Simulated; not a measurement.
# Mg (P6_3/mmc, 2 atoms in the cell): energy less the reference against strain, fitted and tested on a withheld row

System: Mg (P6_3/mmc, 2 atoms in the cell), 2 Mg in the cell. From the study “Mg (P6_3/mmc, 2 atoms in the cell): modes against biaxial strain in the (0001) plane, that of a and b”.

Method: DFT LDA, scalar-relativistic, plane waves, PAW; PAW set soft_1. Settings shared by all rows: cutoff 420 eV, 15×15×8 k-mesh. The PAW files were made for PBE; the program adapts parts of them to the functional of the run, but their partial waves stay those of PBE, an approximation that was not tested in this session. Only the zone centre was solved, so an instability at another wavevector cannot show here.

Stress is positive in compression; energies are extrapolated to zero smearing, and E0 is that at rest; the edges not held and the atoms are relaxed in each cell; all runs use 15×15×8 k points and Methfessel-Paxton smearing of 0.2 eV.

Results; the value marked ? is withheld:

```tsv
strain (%)	energy less the reference (meV/atom)
-4	19.58
-3	10.71
-2	4.61
-1	?
0	0.00
1	1.16
2	4.47
3	9.99
4	17.39
```

Fit the rows given and predict the energy less the reference at strain = -1 %.

**Law.** Counted from rest, the energy starts with the square of the strain, and a cubic term holds the first anharmonic part. In symbols, E = c2 x² + c3 x³, x in %, with energy less the reference in meV/atom.

**Fit.** Least squares on 7 rows gives c2 = 1.1532 and c3 = -0.016435.

```tsv
strain (%)	computed	fit	computed − fit
-4	19.58	19.503	0.077
-3	10.71	10.823	-0.113
-2	4.61	4.744	-0.134
1	1.16	1.137	0.023
2	4.47	4.481	-0.011
3	9.99	9.935	0.055
4	17.39	17.399	-0.009
```

The cubic term is negative, so stretching costs less than compression of the same size.

**Prediction.** At strain = -1 % the law predicts 1.170 meV/atom. The computed value is 1.08 meV/atom, 0.090 below the prediction. The row lies between fitted rows, so this is an interpolation. The miss is about equal to the rms residual of the fit, 0.076.

Wall times in the study that this comes from, which may hold more runs than are used here (LDA, Mg, 2 atoms, k-mesh 15×15×8, cutoff 420 eV), all on 4 threads of Intel Xeon at 2.50GHz (Skylake/Cascade Lake), shared host:

| run | runs | wall time |
| --- | --- | --- |
| cell relaxation | 10 | 8 to 11 s each |
| DFPT phonons | 9 | 22 to 24 s each |

[Logs are printed without paths, hosts, clocks, repeated set-up lines and the standing remarks that a program may print on its own settings, such as how far it seeks lower states.]

[Hosts, paths, dates, database ids (printed as entryN), source tags and the programs' standing remarks are cut or masked in the printed files.]
